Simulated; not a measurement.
# Sensitivity of the G0W0 gap of SiO2 (Fddd)

A base run on SiO2 (Fddd), then changed inputs.

Method: G0W0 on LDA, plane waves, PAW; PAW set soft_1.

**1. The structure**

Symmetry: Fddd, No. 70, orthorhombic system. The conventional cell has a = 4.719 Å, b = 9.433 Å, c = 14.726 Å, α = 90.00°, β = 90.00°, γ = 90.00°. Si has 4 O at 1.60 to 1.62 Å nearest. Nearest to O lie 2 Si at 1.60 Å. Nearest to O lie 2 Si at 1.62 Å. Farther neighbours and most contacts between anions are not listed.

The cell and positions are those that the Materials Project relaxed with its own functionals (PBE, PBE+U or r2SCAN), kept fixed.

**2. The base run: 4×4×4 mesh, 417 empty bands, screening to 108 eV, PAW set soft_1 files**

Now the one-shot GW correction: screening in the RPA, then the self-energy of the levels asked for. This step takes PAW set soft_1 files.

The input, input.yaml:

```yaml
crystal:
  lattice:
    - [0.0, 4.71625711, 7.3627753715]
    - [2.3595806657, 0.0, 7.3627753715]
    - [2.3595806657, 4.71625711, 0.0]
  atoms:
    - { symbol: Si, position: [0.56323108, 0.56323108, 0.93676892] }
    - { symbol: Si, position: [0.31323108, 0.31323108, 0.68676892] }
    - { symbol: Si, position: [0.68676892, 0.68676892, 0.31323108] }
    - { symbol: Si, position: [0.93676892, 0.93676892, 0.56323108] }
    - { symbol: O, position: [0.625, 0.125, 0.625] }
    - { symbol: O, position: [0.625, 0.625, 0.125] }
    - { symbol: O, position: [0.625, 0.625, 0.625] }
    - { symbol: O, position: [0.125, 0.625, 0.625] }
    - { symbol: O, position: [0.1865604, 0.8134396, 0.1865604] }
    - { symbol: O, position: [0.8134396, 0.1865604, 0.8134396] }
    - { symbol: O, position: [0.4365604, 0.0634396, 0.4365604] }
    - { symbol: O, position: [0.0634396, 0.4365604, 0.0634396] }
kpoints:
  mp_grid: { grid: [4, 4, 4] }
hamiltonian:
  xc: lda
  pseudopotentials: { kind: paw, paw: { folder: soft_1 }, xc_functional: pbe }
scf:
  occupations: { method: fixed }
gw:
  n_empty_bands: 417
  ecut_chi: 108
  qp_bands: [v4, c4]
  qp_kpoints: band_edges
  screening: { model: contour_deformation }
```

Launch:

```sh
> dft run input.yaml --threads 3 --pin off --max-ram 92160MiB --backend cuda --events-out ev --progress --plain --runs-dir out --devices 1 --max-vram 13GiB
```

Numbers of over 12 decimals in the logs are rounded to 6 here.

What it wrote:

```text
GPUs: using 1 of 1 available (devices: 1).
Engine: dft, x86_64-unknown-linux-gnu
Pseudopotentials: kind: paw
Pseudopotential: Si, paw, valence charge 4, recommended cutoff 420 eV (normal), soft_1/Si.paw
Pseudopotential: O, paw, valence charge 6, recommended cutoff 420 eV (normal), soft_1/O.paw
Functional definition: SPW92
  exchange = slater_x
  correlation = pw_c
device memory: the entry about to start is reckoned to put 3.9 GiB on a device that reports 59.0 GiB free (of which the cap on the GPU budget leaves the run 13.0 GiB)
GPU FFT provider: cuFFT
GPU libraries: cuBLAS 13.8.2, cuFFT 12.4.0, cuSOLVER 12.3.4
Crystal: 12 atoms, lattice volume = 163.872 Å³
Basis set: ecut = 420 eV, 3169 PW (Γ)
Bands: 44, of which v1, the nominal top of the filled ones, is band 32 counted from 1 (31 counted from 0)
Symmetry: 8 space group operations
Space group: Fddd (ITA 70), of the structure as read, at distance tolerance 5.5e-5 Å
k-points: 18 of 64
Non-local potential: Si, projectors of the file, l = 0: 2, l = 1: 2, l = 2: 1
Non-local potential: O, projectors of the file, l = 0: 2, l = 1: 2, l = 2: 1
PAW form: soft (Blöchl's): semilocal exchange-correlation on the pseudo side does not see the compensation charge
PAW frozen core: Si, regenerated for the run's functional, and the local potential with it (the file was generated under x = pbe(κ = 0.804, μ = 0.219515), c = pbe(β = 0.066725))
PAW frozen core: O, regenerated for the run's functional, and the local potential with it (the file was generated under x = pbe(κ = 0.804, μ = 0.219515), c = pbe(β = 0.066725))
PAW one-centre angular grid: Si, 110 points (default); XC on 64 Gauss nodes
PAW one-centre angular grid: O, 110 points (default); XC on 64 Gauss nodes
Initial density: superposition of atomic densities (chi_scale 0.1, normalization cell, long waves kept (reshape's long-wave potential 0.01 eV rms))
Initial wavefunctions: pseudopotential atomic-orbital guess
GPU buffer pool allocated for 116640 grid points (all kernels)
GPU transforms: local potential and band sums: pruned to the plane-wave sphere, on 60×54×36
Functional: x = slater, c = lda
SCF iter   1: F=—  HF=-6897.269031 eV  |F-HF|=—  |Δ(HF+E_count)|=         —  Δρ=1.22e-1  dr2=2.19e1  ethr=3.10e-3  ⟨swp⟩=4.8  Hψ=3262  notcnv=0  defer=148
preconditioner: auto → Resta (q_TF=auto, 2.333 Å⁻¹)  ε∞=2.7  [insulator: Δε(μ)=7.136 eV  Ē_g=17.907 eV  n_scr=30 (ndim 8)  ℏωp=23.2 eV  f_vac=0.049  ε∞_Penn≈2.7]
SCF iter   2: F=—  HF=-6891.057086 eV  |F-HF|=—  |Δ(HF+E_count)|=    6.21e0  Δρ=4.17e-2  dr2=1.16e0  ethr=3.10e-3  ⟨swp⟩=3.7  Hψ=2098  notcnv=0  defer=160
SCF iter   3: F=—  HF=-6890.792108 eV  |F-HF|=—  |Δ(HF+E_count)|=   2.65e-1  Δρ=1.96e-2  dr2=3.66e-1  ethr=1.82e-3  ⟨swp⟩=1.9  Hψ=738  notcnv=0  defer=175
[...]
NSCF: frozen V_eff on 1 k-points
SCF converged after 8 iterations
Free energy (F): -6890.709766 eV
Harris-Foulkes:  -6890.709766 eV  (|F-HF|=7.34e-8)
Internal energy: -6890.709766 eV  (E = F + TS)
E sigma→0 (E₀):  -6890.709766 eV
Fermi energy:    1.447511 eV
--- Per-component energies (eV) ---
  E_band       = -345.440159
  E_kinetic    = 1546.653873
  E_local      = -4240.163944  (includes V_loc(G=0)·N_el)
  E_nonlocal   = 528.931622
  E_hartree    = 1558.261466
  E_xc         = -789.627636
  E_vxc        = -919.888347  (∫ρ·V_xc dr)
  E_paw        = -3165.226850  (= ΣΔE_a)
  E_vpaw       = -377.502226  (= ΣTr[D̂ρ^β])
  E_aug_tail   = 0.006884  (compensation charges beyond the density's cutoff)
  E_ewald      = -2330.657877
  E_core_change = 1.112695  (= ΣΔE_core)
  E_smearing   = -0.000000  (= −TS)
  E_closure    = -0.000000  (closes the sum)
  Σ components = -6890.709766   (vs F -6890.709766, Δ=0.00e0)
--- Band table (eV; the first three rows and the last of 18) ---
  k-point 0: bands = [... 28 lower, 0.8042, 1.0083, 1.4099, 1.4475, 6.9810, 9.5144, 9.5647, 9.9041, ... 8 higher]
  k-point 1: bands = [... 28 lower, 0.6813, 1.0260, 1.2064, 1.2809, 7.9190, 9.9867, 10.0478, 10.2783, ... 8 higher]
  k-point 2: bands = [... 28 lower, 0.8286, 0.8734, 1.1237, 1.1847, 9.4064, 9.9763, 10.2058, 10.7001, ... 8 higher]
  k-point 17: bands = [... 28 lower, 0.8148, 0.8148, 1.2814, 1.2814, 8.1256, 8.1256, 10.0021, 10.0021, ... 8 higher]
--- G₀W₀: contour deformation, 5 samples at zero and on the imaginary axis and 2 off it, 64 q-points, 417 empty bands' worth ---
  eigenvalues of the whole cell's RPA ε∞ on this k-mesh (on a slab, of 1 + 4πα/V) = 2.2735, 2.3242, 2.3365; static W/v taken at q = 0 is 0.433107
  bands read: the sum over 449 bands ends inside a degenerate multiplet in 6 slots, whose members it reads at an even weight; the widest, k=6: bands 449 to 450 (counted from 1) at 1/2 each
  gw.qp_kpoints: band_edges: 18 of 18 stored k-points solved, in 1 pass; an edge of the gap read off the rows below is read off those points alone
    ik  band        ε_KS         Σx   Σc(E_QP)       V_xc       Z   E_QP_lin       E_QP  E_QP is
     0    29      0.8042   -26.3416     4.2183   -20.5507  0.8052    -0.7898    -0.7684  root
     0    30      1.0083   -26.5876     4.2866   -20.7265  0.8039    -0.5877    -0.5661  root
     0    31      1.4099   -26.9245     4.2281   -21.2008  0.8053    -0.1042    -0.0857  root
     0    32      1.4475   -26.5903     4.2314   -20.8379  0.8048    -0.0931    -0.0735  root
     0    33      6.9810    -6.9733    -3.3108   -11.7613  0.8695     8.4696     8.4581  root
     0    34      9.5144    -6.1078    -3.8777   -11.8416  0.8623    11.3919    11.3704  root
     0    35      9.5647    -5.5973    -3.8463   -11.2726  0.8638    11.4144    11.3937  root
     0    36      9.9041    -7.7439    -3.6060   -13.2195  0.8539    11.7968    11.7736  root
[...]
17    33      8.1256    -7.6193    -3.3255   -12.5606  0.8626     9.7563     9.7414  root
    17    34      8.1256    -7.6193    -3.3255   -12.5606  0.8626     9.7563     9.7414  root
    17    35     10.0021    -6.5266    -3.8107   -12.2452  0.8578    11.9337    11.9099  root
    17    36     10.0021    -6.5266    -3.8107   -12.2452  0.8578    11.9337    11.9099  root
```

The job ended after 55 s (1 × NVIDIA H100 80GB HBM3 (shared by 6 runs) with 3 threads of AMD EPYC 7R13 (Zen 3), shared host; peak memory 2.1 GiB).

In the SCF lines HF is the Harris–Foulkes energy and dr2 the Hartree energy of the density residual, in eV; the loop may stop once dr2 is under the threshold and the program's other checks hold. Hψ counts applications of the Hamiltonian.

This step gave:

```yaml
bands_summed: 449
rpa_eps_infinity_on_this_mesh_eigenvalues: 2.273, 2.324, 2.337
plane_waves_in_the_screening_matrix: 425
q_points_in_the_mesh: 64
g0w0_gap_on_the_mesh: 8.532 eV
k_of_the_valence_top: 0, 0, 0
k_of_the_conduction_bottom: 0, 0, 0
starting_gap_on_the_mesh: 5.533 eV
z_at_the_valence_top: 0.8048
z_at_the_conduction_bottom: 0.8695
least_direct_g0w0_gap_on_the_computed_points: 8.532 eV
```

The gap on the mesh goes from 5.53 eV to 8.53 eV, a correction of +3.00 eV. Between the two edge states, bare exchange in place of the xc potential would open the gap by 10.54 eV, and correlation takes back 7.54 eV.

**3. Variant: coarser q mesh**

input.yaml, as its differences from that of step 2:

```diff
@@ -26,4 +26,4 @@
 gw:
-  n_empty_bands: 417
-  ecut_chi: 108
+  n_empty_bands: 372
+  ecut_chi: 100
   qp_bands: [v4, c4]
@@ -31 +31,2 @@
   screening: { model: contour_deformation }
+  q_mesh: [2, 2, 2]
```

What it wrote:

```text
GPUs: using 1 of 1 available (devices: 1).
[...]
GPU FFT provider: cuFFT
GPU libraries: cuBLAS 13.8.2, cuFFT 12.4.0, cuSOLVER 12.3.4
Crystal: 12 atoms, lattice volume = 163.872 Å³
Basis set: ecut = 420 eV, 3169 PW (Γ)
Bands: 44, of which v1, the nominal top of the filled ones, is band 32 counted from 1 (31 counted from 0)
Symmetry: 8 space group operations
[...]
k-points: 18 of 64
[...]
GPU buffer pool allocated for 116640 grid points (all kernels)
[...]
SCF iter   1: F=—  HF=-6897.269031 eV  |F-HF|=—  |Δ(HF+E_count)|=         —  Δρ=1.22e-1  dr2=2.19e1  ethr=3.10e-3  ⟨swp⟩=4.8  Hψ=3262  notcnv=0  defer=148
[...]
SCF iter   8: F=-6890.709766 eV  HF=-6890.709766 eV  |F-HF|=7.34e-8  |Δ(HF+E_count)|=   3.50e-6  Δρ=7.54e-6  dr2=9.25e-8  ethr=1.56e-10  ⟨swp⟩=14.2  Hψ=5069  notcnv=0
SCF 1 converged in 8 iterations: F = -6890.709766 eV  dr2 = 9.25e-8
[...]
NSCF: frozen V_eff on 18 k-points
[...]
G₀W₀ screening: q 1/5
[... further progress lines ...]
[...]
SCF converged after 8 iterations
Free energy (F): -6890.709766 eV
[...]
Internal energy: -6890.709766 eV  (E = F + TS)
E sigma→0 (E₀):  -6890.709766 eV
Fermi energy:    1.447511 eV
[...]
--- Band table (eV; the first three rows and the last of 18) ---
  k-point 0: bands = [... 28 lower, 0.8042, 1.0083, 1.4099, 1.4475, 6.9810, 9.5144, 9.5647, 9.9041, ... 8 higher]
  k-point 1: bands = [... 28 lower, 0.6813, 1.0260, 1.2064, 1.2809, 7.9190, 9.9867, 10.0478, 10.2783, ... 8 higher]
  k-point 2: bands = [... 28 lower, 0.8286, 0.8734, 1.1237, 1.1847, 9.4064, 9.9763, 10.2058, 10.7001, ... 8 higher]
  k-point 17: bands = [... 28 lower, 0.8148, 0.8148, 1.2814, 1.2814, 8.1256, 8.1256, 10.0021, 10.0021, ... 8 higher]
[...]
0    29      0.8042   -26.4114     4.3051   -20.5507  0.8050    -0.7726    -0.7514  root
     0    30      1.0083   -26.6273     4.3524   -20.7265  0.8041    -0.5611    -0.5401  root
     0    31      1.4099   -26.9811     4.3074   -21.2008  0.8052    -0.0812    -0.0630  root
     0    32      1.4475   -26.6325     4.2979   -20.8379  0.8049    -0.0683    -0.0492  root
     0    33      6.9810    -6.9021    -3.3689   -11.7613  0.8679     8.4836     8.4713  root
     0    34      9.5144    -6.0710    -3.8992   -11.8416  0.8611    11.4082    11.3857  root
     0    35      9.5647    -5.5516    -3.8731   -11.2726  0.8624    11.4346    11.4126  root
     0    36      9.9041    -7.6890    -3.6382   -13.2195  0.8526    11.8212    11.7962  root
[...]
17    33      8.1256    -7.5607    -3.3688   -12.5606  0.8612     9.7725     9.7566  root
    17    34      8.1256    -7.5607    -3.3688   -12.5606  0.8612     9.7725     9.7566  root
    17    35     10.0021    -6.4807    -3.8347   -12.2452  0.8565    11.9571    11.9318  root
    17    36     10.0021    -6.4807    -3.8347   -12.2452  0.8565    11.9571    11.9318  root
```

Run time: 22 s. Hardware: 1 × NVIDIA H100 80GB HBM3 (shared by 6 runs) with 3 threads; peak memory 1.7 GiB.

Against the base:

```tsv
setting	base	variant
empty bands	417	372
screening cutoff (eV)	108	100
q mesh	-	[2, 2, 2]
```

```tsv
quantity	variant	base
starting gap on the mesh	5.533	5.533
G0W0 gap on the mesh	8.520	8.532
least direct G0W0 gap on the computed points	8.520	8.532
Z at the valence top	0.805	0.805
Z at the conduction bottom	0.868	0.869
```

**4. Outcome**

| Property | Result |
| --- | --- |
| base | 8.53 eV, 55 s |
| coarser q mesh | 8.52 eV, 22 s |

**Reading.** Coarser q mesh: the gap moves by −0.01 eV and the time by a factor of 0.40; such settings are too crude to quote. The variant differs from the base in empty bands, screening cutoff and q mesh together, so the change can't be laid to one of them. All runs here use a coarse mesh and modest cutoffs; they test settings and are not final values.

[Paths, hosts, dates, memory and timing lines, banners, echoed tables and standing remarks are left out of the program output.]

[Logs are printed without paths, hosts, clocks, repeated set-up lines and the standing remarks that a program may print on its own settings, such as how far it seeks lower states.]

[Runs of the session that timed out or met a known fault of the program may be left out.]

[Cells called generated may have been cut or substituted from an entry of the Crystallography Open Database or the Materials Project.]

[Hosts, paths, dates, database ids (printed as entryN), source tags and the programs' standing remarks are cut or masked in the printed files.]
